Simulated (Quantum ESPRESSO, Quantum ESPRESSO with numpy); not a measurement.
## MgS: hole mobility, acoustic against temperature, fitted and tested on a withheld row

System: MgS, 1 Mg and 1 S in the cell, space group F-43m. Cell as run: a = 3.994, b = 3.994, c = 3.994 Å, angles 60.0, 60.0, 60.0°, 2 atoms. From the study “MgS: polar coupling, polarons and model mobilities”.

Method: DFT PBEsol, scalar-relativistic, plane waves, GBRV ultrasoft pseudopotentials (Quantum ESPRESSO 7.5). Settings shared by all rows: cutoff 45 Ry, fixed occupations. The continuum model cannot tell whether a carrier traps itself on a few atoms, as holes do in many halides and oxides. Two models stand side by side: the polaron model dresses the carrier and counts polar modes alone, while the relaxation-time model keeps the bare mass and adds acoustic and impurity scattering, so their mobilities need not agree. Hellwarth's formula also reads low where kT is well under the phonon energy, by about 3kT/2ħω. These are closed-form models on parabolic, isotropic bands, good for trends.

Models at n = N_ionised = 1e16 cm^-3; no intervalley or optical deformation scattering.

Results; the value marked ? is withheld:

```
temperature (K)  hole mobility, acoustic (cm²/Vs)
            100                            102.00
            150                             55.70
            200                             36.20
            300                             19.70
            400                                 ?
            500                              9.16
            700                              5.53
```

Q: What hole mobility, acoustic should the row at temperature = 400 K hold? Fit a suitable law to the other rows.

**Law.** Phonon-limited mobilities often follow a power of the temperature over a limited range, a straight line of ln μ against ln T. Only rows from 200 K up are used. In symbols, ln μ = c0 + c1 ln T, with hole mobility, acoustic in cm²/Vs.

**Fit.** Least squares on 4 rows: the means are 5.94195 for ln T and 2.62367 for ln μ; the sums about the means are Sxx = 0.916402 and Sxy = -1.37432. So c1 = Sxy/Sxx = -1.4997 and c0 = 2.62367 − c1 × 5.94195 = 11.5348.

```
temperature (K)    ln T    ln μ  computed     fit  computed − fit
            200  5.2983  3.5891     36.20  36.196           0.004
            300  5.7038  2.9806     19.70  19.704          -0.004
            500  6.2146  2.2148      9.16   9.159           0.001
            700  6.5511  1.7102      5.53   5.530           0.000
```

The exponent is c1 = -1.5, so μ goes as T^-1.5 over this range. This recovers the T^(−3/2) law that the deformation-potential formula has built in.

**Prediction.** At temperature = 400 K, ln T = 5.9915, the fit gives ln μ = 2.5493, so the law predicts 12.799 cm²/Vs. The computed value is 12.80 cm²/Vs, within one unit of its last digit of the prediction. The row lies between fitted rows, so this is an interpolation.

Wall times in the study that this comes from, which may hold more runs than are used here (PBEsol, MgS, 2 atoms, cutoff 45 Ry), on shared hosts:

| program | run | k-mesh | dense mesh | hardware | runs | wall time |
| --- | --- | --- | --- | --- | --- | --- |
| Quantum ESPRESSO's pw.x | SCF | 6×6×6 | – | 4 MPI ranks of Arm Neoverse V2 | 6 | 2.3 to 3.7 s each |
| Quantum ESPRESSO's pw.x | cell relaxation | 6×6×6 | – | 4 MPI ranks of Arm Neoverse V2 | 1 | 10 s |
| Quantum ESPRESSO's pw.x | states at fixed density | 20×20×20 | 20×20×20 | 4 MPI ranks of Arm Neoverse V2 | 1 | 18 s |
| Quantum ESPRESSO's pw.x | bands at fixed density | – | – | 4 MPI ranks of Arm Neoverse V2 | 8 | 1.3 to 15 s each |
| Quantum ESPRESSO's pw.x | relaxation of atoms | 6×6×6 | – | 4 MPI ranks of Arm Neoverse V2 | 2 | 11 to 15 s each |
| Quantum ESPRESSO's ph.x | phonons by linear response | 6×6×6 | – | 4 MPI ranks of Arm Neoverse V2 | 1 | 37 s |
| Quantum ESPRESSO's dynmat.x | zone-centre modes, IR and Raman | 6×6×6 | – | 1 thread of Arm Neoverse V2 | 2 | 0.46 to 0.47 s each |

Each time is that of one step. Some steps read the files of earlier runs, which need not all be listed here.

[Launcher and loader lines and one remark on files are left out of these logs.]

[Logs are printed without paths, hosts, clocks, repeated set-up lines and the standing remarks that a program may print on its own settings, such as how far it seeks lower states.]

[Hosts, paths, dates, database ids (printed as entryN), source tags and the programs' standing remarks are cut or masked in the printed files.]
